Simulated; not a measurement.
**MnTlF3: which magnetic order is lowest**

Wanted: the moments of MnTlF3 and the energy of each order that was tried.

Main program and level: unnamed code; LDA with U = 4 eV on Mn d; plane-wave spin-polarised DFT, collinear, default PAW files, self-consistent single point.

## Step 1: The structure

It takes space group Cm (No. 8, monoclinic). The conventional cell has a = 5.991 Å, b = 5.990 Å, c = 4.234 Å, α = 90.00°, β = 90.03°, γ = 90.00°. Nearest to Mn lie 6 F at 2.12 Å. Nearest to Tl lie 12 F at 2.96 to 3.03 Å. F has 2 Mn at 2.12 Å nearest. Nearest to F lie 2 Mn at 2.12 Å. Farther neighbours and most contacts between anions are not listed.

## Step 2: Order 1, typed as ferro +

A self-consistent run from these starting moments shows which magnetic state they lead to.

All moments start parallel, the simplest order.

Input file input.yaml:

```yaml
crystal:
  lattice:
    - [2.9952884979, -2.9950937515, 0.0]
    - [2.9952884979, 2.9950937515, 0.0]
    - [-0.0018581526, 0.0, 4.2336875318]
  atoms:
    - { symbol: Mn, position: [0.4977693, 0.4977693, 0.48808947], spin: 4.5 }
    - { symbol: Tl, position: [0.99551631, 0.99551631, 0.9906768] }
    - { symbol: F, position: [0.99807634, 0.49752358, 0.48642039] }
    - { symbol: F, position: [0.50078372, 0.50078372, 0.98767386] }
    - { symbol: F, position: [0.49752358, 0.99807634, 0.48642039] }
magnetization:
  spin_polarized: true
kpoints:
  mp_grid: { grid: [6, 6, 6] }
hamiltonian:
  xc: lda
  hubbard:
    sites: [{ species: Mn, l: d, u_eff: 4.0 }]
    projectors: ortho-atomic
scf:
  occupations: { method: fermi_dirac, width: 0.05 }
checkpoint:
  write: ground.run
  compress: false
  write_wavefunctions: false
  write_every: 100000
output:
  write_density: true
  write_potential: true
  elf: true
  volumetric_format: npy
```

Launch:

```
> dft run input.yaml --threads 4 --pin off --max-ram 8192MiB --backend cpu --events-out ev --progress --plain --runs-dir out
```

Numbers of over 12 decimals in the logs are rounded to 6 here.

Output:

```text
Engine: dft, aarch64-unknown-linux-gnu
Pseudopotentials: kind: paw
Pseudopotential: Mn, paw, valence charge 15, recommended cutoff 420 eV (normal), Mn.paw
Pseudopotential: Tl, paw, valence charge 13, recommended cutoff 420 eV (normal), Tl.paw
Pseudopotential: F, paw, valence charge 7, recommended cutoff 420 eV (normal), F.paw
Functional definition: SPW92
  exchange = slater_x
  correlation = pw_c
Crystal: 5 atoms, lattice volume = 75.962 Å³
Basis set: ecut = 420 eV, 1503 PW (Γ)
Bands: 33, of which v1, the nominal top of the filled ones, is band 25 counted from 1 (24 counted from 0)
Symmetry: 2 space group operations
Space group: Cm (ITA 8), of the structure as read, at distance tolerance 4.2e-5 Å
Magnetic group: BNS 8.32 (UNI 39), of the structure as read, at distance tolerance 4.2e-5 Å
k-points: 68 of 216 (time reversal used)
Non-local potential: Mn, projectors of the file, l = 0: 3, l = 1: 2, l = 2: 3, l = 3: 1
Non-local potential: Tl, projectors of the file, l = 0: 2, l = 1: 2, l = 2: 2, l = 3: 1
Non-local potential: F, projectors of the file, l = 0: 2, l = 1: 2, l = 2: 1
PAW form: soft (Blöchl's): semilocal exchange-correlation on the pseudo side does not see the compensation charge
PAW frozen core: Mn, regenerated for the run's functional, and the local potential with it (the file was generated under x = pbe(κ = 0.804, μ = 0.219515), c = pbe(β = 0.066725))
PAW frozen core: Tl, regenerated for the run's functional, and the local potential with it (the file was generated under x = pbe(κ = 0.804, μ = 0.219515), c = pbe(β = 0.066725))
PAW frozen core: F, regenerated for the run's functional, and the local potential with it (the file was generated under x = pbe(κ = 0.804, μ = 0.219515), c = pbe(β = 0.066725))
PAW one-centre angular grid: Mn, 590 points (default); XC on 64 Gauss nodes
PAW one-centre angular grid: Tl, 590 points (default); XC on 64 Gauss nodes
PAW one-centre angular grid: F, 110 points (default); XC on 64 Gauss nodes
Initial density: superposition of atomic densities (chi_scale 0.1, normalization cell, long waves kept (reshape's long-wave potential 0.07 eV rms))
Starting moments: Σ|m| = 4.5 μB on 1 of 5 sites
Initial wavefunctions: pseudopotential atomic-orbital guess
Functional: x = slater, c = lda
SCF iter   1: F=—  HF=-17384.205567 eV  |F-HF|=—  |Δ(HF+E_count)|=         —  Δρ=3.75e-1 (↑1.66e-1 ↓3.75e-1)  dr2=2.09e2  dr2_m=1.05e1  M=2.600 μB ∫|m|=2.601 μB  β_m=0.30  ethr=3.10e-3  ⟨swp⟩=6.2  Hψ=17503  notcnv=0  defer=4
preconditioner: auto → Kerker (q_TF=auto, 2.536 Å⁻¹)  [metal: Δε(μ)=0.002 eV  Ē_g=13.579 eV  σ=0.050 eV  W_gap=0.01  n_scr=18 (ndim 8)  ℏωp=27.3 eV  f_vac=0.000  D(μ)=10.20/eV (n_scr^D=170)]
spin=Collinear: Kerker preconditioning applied to the charge; magnetization (m = ρ↑ − ρ↓) channel mixes plain (no charge-response kernel on spin).
SCF iter   2: F=—  HF=-17370.417357 eV  |F-HF|=—  |Δ(HF+E_count)|=    1.38e1  Δρ=8.67e-2 (↑5.09e-2 ↓8.67e-2)  dr2=5.32e0  dr2_m=1.36e0  M=4.970 μB ∫|m|=4.971 μB  β_m=1.00  ethr=3.10e-3  ⟨swp⟩=4.0  Hψ=12412  notcnv=0  defer=287
preconditioner: auto → Resta (q_TF=auto, 2.536 Å⁻¹)  ε∞=4.2  [insulator: Δε(μ)=0.234 eV  Ē_g=15.339 eV  σ=0.050 eV  W_gap=0.77  n_scr=18 (ndim 8)  ℏωp=27.3 eV  f_vac=0.000  D(μ)=0.31/eV (n_scr^D=0)  ε∞_Penn≈4.2]
spin=Collinear: Resta preconditioning applied to the charge; magnetization (m = ρ↑ − ρ↓) channel mixes plain (no charge-response kernel on spin).
SCF iter   3: F=—  HF=-17369.304688 eV  |F-HF|=—  |Δ(HF+E_count)|=    1.11e0  Δρ=3.36e-2 (↑2.55e-2 ↓3.36e-2)  dr2=1.68e0  dr2_m=3.97e-2  M=5.000 μB ∫|m|=5.002 μB  β_m=1.00  ethr=3.10e-3  ⟨swp⟩=3.4  Hψ=9943  notcnv=0  defer=270
SCF iter   4: F=—  HF=-17369.496501 eV  |F-HF|=—  |Δ(HF+E_count)|=   1.92e-1  Δρ=1.83e-2 (↑1.83e-2 ↓9.22e-3)  dr2=3.00e-1  dr2_m=5.63e-2  M=5.000 μB ∫|m|=5.005 μB  β_m=0.30  ethr=3.10e-3  ⟨swp⟩=3.4  Hψ=10060  notcnv=0  defer=310
Mixer restart at iter 4: flushing history
spin-set hold released at iteration 4 (site moments contracting): the magnetisation degrees of freedom join the quasi-Newton model from the next iteration; the mixer history was flushed
SCF iter   5: F=—  HF=-17369.658556 eV  |F-HF|=—  |Δ(HF+E_count)|=   1.62e-1  Δρ=7.92e-3 (↑7.92e-3 ↓5.39e-3)  dr2=7.48e-2  dr2_m=1.81e-2  M=5.000 μB ∫|m|=5.005 μB  β_m=0.52  ethr=6.12e-4  ⟨swp⟩=2.5  Hψ=8283  notcnv=0  defer=322
SCF iter   6: F=—  HF=-17369.884101 eV  |F-HF|=—  |Δ(HF+E_count)|=   2.26e-1  Δρ=3.53e-3 (↑3.53e-3 ↓2.79e-3)  dr2=2.16e-2  dr2_m=2.91e-3  M=5.000 μB ∫|m|=5.004 μB  β_m=0.57  ethr=1.53e-4  ⟨swp⟩=2.5  Hψ=8766  notcnv=0  defer=322
SCF iter   7: F=—  HF=-17369.892187 eV  |F-HF|=—  |Δ(HF+E_count)|=   8.09e-3  Δρ=8.94e-4 (↑8.94e-4 ↓8.72e-4)  dr2=2.55e-3  dr2_m=2.17e-4  M=5.000 μB ∫|m|=5.004 μB  β_m=0.70  ethr=4.41e-5  ⟨swp⟩=2.4  Hψ=8175  notcnv=0  defer=319
SCF iter   8: F=—  HF=-17369.891395 eV  |F-HF|=—  |Δ(HF+E_count)|=   7.92e-4  Δρ=3.88e-4 (↑3.88e-4 ↓3.38e-4)  dr2=5.54e-4  dr2_m=1.28e-6  M=5.000 μB ∫|m|=5.004 μB  β_m=0.74  ethr=5.20e-6  ⟨swp⟩=2.2  Hψ=6832  notcnv=0  defer=317
SCF iter   9: F=—  HF=-17369.891255 eV  |F-HF|=—  |Δ(HF+E_count)|=   1.40e-4  Δρ=8.90e-5 (↑8.22e-5 ↓8.90e-5)  dr2=1.98e-5  dr2_m=2.05e-6  M=5.000 μB ∫|m|=5.004 μB  β_m=0.87  ethr=1.13e-6  ⟨swp⟩=2.2  Hψ=6006  notcnv=0  defer=317
SCF iter  10: F=—  HF=-17369.891248 eV  |F-HF|=—  |Δ(HF+E_count)|=   6.59e-6  Δρ=1.60e-5 (↑1.60e-5 ↓1.24e-5)  dr2=3.81e-7  dr2_m=5.76e-8  M=5.000 μB ∫|m|=5.004 μB  β_m=0.92  ethr=4.05e-8  ⟨swp⟩=2.2  Hψ=6511  notcnv=0  defer=317
iter 11 met the thresholds in force, and the SCF goes on: an eigenvalue changes by 0.96 meV, over its tolerance of 0.50 meV (output.eigenvalues, Limitations)
SCF iter  11: F=-17369.891248 eV  HF=-17369.891248 eV  |F-HF|=5.04e-8  |Δ(HF+E_count)|=   2.83e-8  Δρ=6.96e-6 (↑6.96e-6 ↓5.56e-6)  dr2=8.59e-8  dr2_m=1.93e-9  M=5.000 μB ∫|m|=5.004 μB  β_m=0.95  ethr=2.04e-10  ⟨swp⟩=8.5  Hψ=15534  notcnv=0
iter 12 met the thresholds in force, and the SCF goes on: an eigenvalue changes by 0.98 meV, over its tolerance of 0.50 meV (output.eigenvalues, Limitations)
SCF iter  12: F=-17369.891248 eV  HF=-17369.891248 eV  |F-HF|=5.75e-8  |Δ(HF+E_count)|=   4.65e-9  Δρ=5.98e-6 (↑5.93e-6 ↓5.98e-6)  dr2=6.51e-8  dr2_m=7.68e-11  M=5.000 μB ∫|m|=5.004 μB  β_m=1.00  ethr=1.75e-10  ⟨swp⟩=1.0  Hψ=12011  notcnv=0
Mixer restart at iter 12: flushing history
SCF iter  13: F=-17369.891248 eV  HF=-17369.891248 eV  |F-HF|=4.02e-7  |Δ(HF+E_count)|=   9.54e-8  Δρ=1.44e-5 (↑1.43e-5 ↓1.44e-5)  dr2=4.23e-7  dr2_m=3.09e-10  M=5.000 μB ∫|m|=5.004 μB  β_m=1.00  ethr=1.33e-10  ⟨swp⟩=2.1  Hψ=6973  notcnv=0  κ⁻¹=1.0e0(r=1)
SCF iter  14: F=-17369.891248 eV  HF=-17369.891248 eV  |F-HF|=2.47e-10  |Δ(HF+E_count)|=   1.11e-7  Δρ=3.79e-7 (↑3.79e-7 ↓2.33e-7)  dr2=2.85e-10  dr2_m=1.06e-11  M=5.000 μB ∫|m|=5.004 μB  ethr=1.33e-10  ⟨swp⟩=1.0  Hψ=11992  notcnv=0
SCF 1 converged in 14 iterations: F = -17369.891248 eV  dr2 = 2.85e-10
  greatest PAW one-centre occupation: 1.005 electrons in one spin orbital (limit 2), on the Mn atom at site 0 (counted from 0), in its partial waves of l = 1
SCF converged after 14 iterations
an eigenvalue changed by more than its tolerance at an iteration that met the thresholds in force, so the SCF went on 2 times, its first undamped step at iteration 12: the last check found none over its tolerance
Magnetization: 5.0000 μB (27.0000 up, 22.0000 down)
Absolute magnetization: 5.0036 μB (∫|ρ↑−ρ↓|, with the PAW one-centre terms)
Spin contamination: 0.0036 ħ² per cell (⟨S²⟩ above its minimum at these occupations)
Per-site moments (μB) at R_I (Å): [(4.220291, 0.872501), (-0.000899247, 1.222549), (0.054788, 0.873110), (0.054818, 0.872501), (0.054788, 0.873110)]
Free energy (F): -17369.891248 eV
Harris-Foulkes:  -17369.891248 eV  (|F-HF|=2.47e-10)
Internal energy: -17369.891248 eV  (E = F + TS)
E sigma→0 (E₀):  -17369.891248 eV
Fermi energy:    7.969042 eV
--- Per-component energies (eV) ---
  E_band       = -434.198278
  E_kinetic    = 1242.270287
  E_local      = -5085.718026  (includes V_loc(G=0)·N_el)
  E_nonlocal   = 809.486335
  E_hartree    = 1988.238046
  E_xc         = -571.122399
  E_vxc        = -584.907263  (∫ρ·V_xc dr)
  E_hubbard    = 0.475125  (on-site DFT+U / exact-exchange correction)
  E_vhub       = -9.490156  (the Hubbard potential's part of the band-sum identity)
  E_paw        = -11678.414394  (= ΣΔE_a)
  E_vpaw       = -782.320652  (= ΣTr[D̂ρ^β])
  E_aug_tail   = 0.006014  (compensation charges beyond the density's cutoff)
  E_ewald      = -4075.694383
  E_core_change = 0.582147  (= ΣΔE_core)
  E_smearing   = -0.000000  (= −TS)
  E_closure    = 0.000000  (closes the sum)
  Σ components = -17369.891248   (vs F -17369.891248, Δ=0.00e0)
--- Band table (eV; the first three rows and the last of 136) ---
  k-point 0 ↑: bands = [... 21 lower, 3.0398, 3.3440, 3.3445, 3.3485, 4.0275, 4.0305, 11.9900, 13.1782, ... 4 higher]
  k-point 1 ↑: bands = [... 21 lower, 3.3425, 3.3759, 3.8088, 3.8096, 4.0282, 4.6791, 11.2636, 13.1163, ... 4 higher]
  k-point 2 ↑: bands = [... 21 lower, 3.3403, 4.0292, 4.2576, 4.2652, 4.2956, 5.3447, 9.8362, 12.9881, ... 4 higher]
  k-point 67 ↓: bands = [... 21 lower, 3.6286, 11.5339, 11.5359, 11.5367, 12.2950, 12.2969, 12.2974, 13.1591, ... 4 higher]
Occupation matrices written to <dir>
```

Run time: 15 s. Hardware: 4 threads of Arm Neoverse V2, shared host; peak memory 0.55 GiB.

Site moment by atom:

```tsv
atom	site moment (μB)
Mn1	4.22
Tl2	0.00
F3	0.05
F4	0.05
F5	0.05
```

The run ends ferromagnetic, with moments up to 4.22 μB.

Spin density in the ac plane of the conventional cell at fractional y = 0.000, with atoms of Mn and Tl and F within 0.2 Å of it.

Ten even steps from '0' (0.0 e/Å³) to '9' (7.5 e/Å³), each cell a mean:
```
00000000000000000
00000000000000000
00000000000000000
00000000000000000
00000001320000000
00000004961000000
00000003851000000
00000001210000000
00000000000000000
00000000000000000
00000000000000000
00000000000000000
```
Columns run along a (6.0 Å), rows up along c (4.2 Å), edges of the conventional cell, whose origin can differ from the input's. Atoms in or near the plane, at fractional coordinates: Mn at (0.50, 0.49), Tl at (0.00, 0.99), F at (0.50, 0.99).

Valence density in the ac plane of the conventional cell at fractional y = 0.000, with atoms of Mn and Tl and F within 0.2 Å of it. It is the smooth field of the valence electrons, not physical close to the nuclei.

Ten steps, logarithmic in the rise over the least value, from '_' (0 e/Å³) to '@' (22 e/Å³), each cell a mean:
```
##**==..____::**%%##==..__..--++##
++==--..____..==++++::..____::==++
--::..________..::::..______..::--
....________..::----..__________..
____________::++##**--..__________
__________..==%%@@@@++..__________
__________..--##@@%%++..__________
____________::++****--..__________
....__________::::::..________....
==--..______..::::::..______..::--
**++--..____::==**++--..__..::==**
##**==..____--**%%##==..__..--++##
```
Columns run along a (6.0 Å), rows up along c (4.2 Å), edges of the conventional cell, whose origin can differ from the input's. Atoms in or near the plane, at fractional coordinates: Mn at (0.50, 0.49), Tl at (0.00, 0.99), F at (0.50, 0.99).

ELF in the ac plane of the conventional cell at fractional y = 0.000, with atoms of Mn and Tl and F within 0.2 Å of it. It is the smooth field of the valence electrons, not physical close to the nuclei.

Ten even steps from '_' (0.02) to '@' (0.85), each cell a mean:
```
__::==--..::##@@##%%%%==__::==--__
::====--__..++%%%%%%##::__::====--
====--..____..------::____..::====
--::..________..::::..______..::--
..__________::++##**--..________..
____________--##@@@@++..__________
____________--##@@%%++..__________
....________..==**++::__________..
==--..________..::....______..::--
====--::____::======--..__..--====
..--==--__..++%%%%%%##--__::====::
__..==--..::##@@**%%@@==__::==::__
```
Columns run along a (6.0 Å), rows up along c (4.2 Å), edges of the conventional cell, whose origin can differ from the input's. Atoms in or near the plane, at fractional coordinates: Mn at (0.50, 0.49), Tl at (0.00, 0.99), F at (0.50, 0.99).

## Step 3: Order 2, typed as antiferro q=(1/2,1/2,1/2) +−

Wavevectors q are in fractions of the reciprocal vectors of the first cell as typed.

Opposed moments come next; the k mesh has the same density, so that energies compare.

The shells start from the occupation matrices of the lowest run so far, in the hope that the orders share one orbital state.

This order needs a doubled cell of 10 atoms.

Input file input.yaml:

```yaml
crystal:
  lattice:
    - [5.9905769958, -5.990187503, 0.0]
    - [5.9905769958, 0.0, 0.0]
    - [2.9934303453, -2.9950937515, 4.2336875318]
  atoms:
    - { symbol: Mn, position: [0.755955265, 0.4977693, 0.48808947], spin: 4.5 }
    - { symbol: Mn, position: [0.255955265, 0.4977693, 0.48808947], spin: -4.5 }
    - { symbol: Tl, position: [0.5046616, 0.99551631, 0.9906768] }
    - { symbol: Tl, position: [0.0046616, 0.99551631, 0.9906768] }
    - { symbol: F, position: [0.007066185, 0.49752358, 0.48642039] }
    - { symbol: F, position: [0.507066185, 0.49752358, 0.48642039] }
    - { symbol: F, position: [0.50616307, 0.50078372, 0.98767386] }
    - { symbol: F, position: [0.00616307, 0.50078372, 0.98767386] }
    - { symbol: F, position: [0.506513425, 0.99807634, 0.48642039] }
    - { symbol: F, position: [0.006513425, 0.99807634, 0.48642039] }
magnetization:
  spin_polarized: true
kpoints:
  mp_grid: { grid: [3, 6, 6] }
hamiltonian:
  xc: lda
  hubbard:
    occupation_matrices:
      a0_more:
        matrix:
          - [0.9941, 0.0, 0.0, 0.0, 0.0]
          - [0.0, 0.998, 0.0, 0.0, 0.0]
          - [0.0, 0.0, 0.998, 0.0, 0.0]
          - [0.0, 0.0, 0.0, 0.998, 0.0]
          - [0.0, 0.0, 0.0, 0.0, 0.9942]
      a0_less:
        matrix:
          - [0.078, 0.0, 0.0, 0.0, 0.0]
          - [0.0, 0.0268, 0.0, 0.0, 0.0]
          - [0.0, 0.0, 0.0268, 0.0, 0.0]
          - [0.0, 0.0, 0.0, 0.0267, 0.0]
          - [0.0, 0.0, 0.0, 0.0, 0.0779]
    sites:
      - { site: 0, l: d, u_eff: 4.0, starting_ns: [{ spin: up, occupation_matrix: a0_more }, { spin: down, occupation_matrix: a0_less }] }
      - { site: 1, l: d, u_eff: 4.0, starting_ns: [{ spin: up, occupation_matrix: a0_less }, { spin: down, occupation_matrix: a0_more }] }
    projectors: ortho-atomic
scf:
  occupations: { method: fermi_dirac, width: 0.05 }
  lower_state_search: "off"
checkpoint:
  write: ground.run
  compress: false
  write_wavefunctions: false
  write_every: 100000
```

Output:

```text
[...]
Crystal: 10 atoms, lattice volume = 151.925 Å³
Basis set: ecut = 420 eV, 2975 PW (Γ)
Bands: 65, of which v1, the nominal top of the filled ones, is band 49 counted from 1 (48 counted from 0)
Symmetry: 2 space group operations
[...]
k-points: 34 of 108 (time reversal used)
[...]
Starting moments: Σ|m| = 9 μB on 2 of 10 sites
Starting magnetic order: antiferromagnet; a translation exchanges its spin sublattices: spin-degenerate at every k-point
[...]
SCF iter   1: F=—  HF=-34768.654967 eV  |F-HF|=—  |Δ(HF+E_count)|=         —  Δρ=2.77e-1 (↑2.77e-1 ↓2.77e-1)  dr2=3.89e2  dr2_m=1.72e1  M=0.000 μB ∫|m|=3.397 μB  β_m=0.30  ethr=3.10e-3  ⟨swp⟩=5.3  Hψ=7774  notcnv=0  defer=59
[...]
SCF iter  13: F=-34739.836493 eV  HF=-34739.836493 eV  |F-HF|=2.94e-9  |Δ(HF+E_count)|=   2.61e-8  Δρ=1.21e-6 (↑1.21e-6 ↓1.21e-6)  dr2=8.28e-9  dr2_m=4.51e-12  M=0.000 μB ∫|m|=9.632 μB  ethr=1.02e-10  ⟨swp⟩=2.3  Hψ=3774  notcnv=0
SCF 1 converged in 13 iterations: F = -34739.836493 eV  dr2 = 8.28e-9
[...]
SCF converged after 13 iterations
Magnetization: 0.0000 μB (49.0000 up, 49.0000 down)
Absolute magnetization: 9.6360 μB (∫|ρ↑−ρ↓|, with the PAW one-centre terms)
[...]
Per-site moments (μB) at R_I (Å): [(4.198907, 0.872501), (-4.198907, 0.872501), (-1.747539725949564e-7, 1.222549), (1.7475397259355933e-7, 1.222549), (-0.000262193, 0.873110), (0.000262193, 0.873110), (0.000350898, 0.872501), (-0.000350898, 0.872501), (-0.000262193, 0.873110), (0.000262193, 0.873110)]
Free energy (F): -34739.836493 eV
[...]
Internal energy: -34739.836493 eV  (E = F + TS)
E sigma→0 (E₀):  -34739.836493 eV
Fermi energy:    7.449192 eV
[...]
--- Specified on-site occupations, and those of the state reported ---
  electrons in the specified blocks: 10.4370 specified, 10.4649 found
  site 0 (l=d) ↓: largest change of an orbital's occupation 0.0062; electrons 0.2362 specified, 0.2505 found; spectral distance 0.0088
  site 1 (l=d) ↑: largest change of an orbital's occupation 0.0062; electrons 0.2362 specified, 0.2505 found; spectral distance 0.0088
[...]
Occupation matrices written to <dir>
```

Elapsed: 10 s, on 4 threads; peak memory 0.84 GiB.

Site moment by atom:

```tsv
atom	site moment (μB)
Mn1	4.20
Mn2	-4.20
Tl3	0.00
Tl4	0.00
F5	0.00
F6	0.00
F7	0.00
F8	0.00
F9	0.00
F10	0.00
```

The run ends antiferromagnetic, with moments up to 4.20 μB, 5.40 meV an atom below the first run in free energy.

[end of part 1 of 2]

[Logs and program files are shortened in this print: banners, set-up blocks, solver, clock and traceback lines can be left out without a mark of their own.]

[Logs are printed without paths, hosts, clocks, repeated set-up lines and the standing remarks that a program may print on its own settings, such as how far it seeks lower states.]

[Hosts, paths, dates, database ids (printed as entryN), source tags and the programs' standing remarks are cut or masked in the printed files.]

[Where a cell is said to come from a database of computed structures, the database is the Materials Project.]
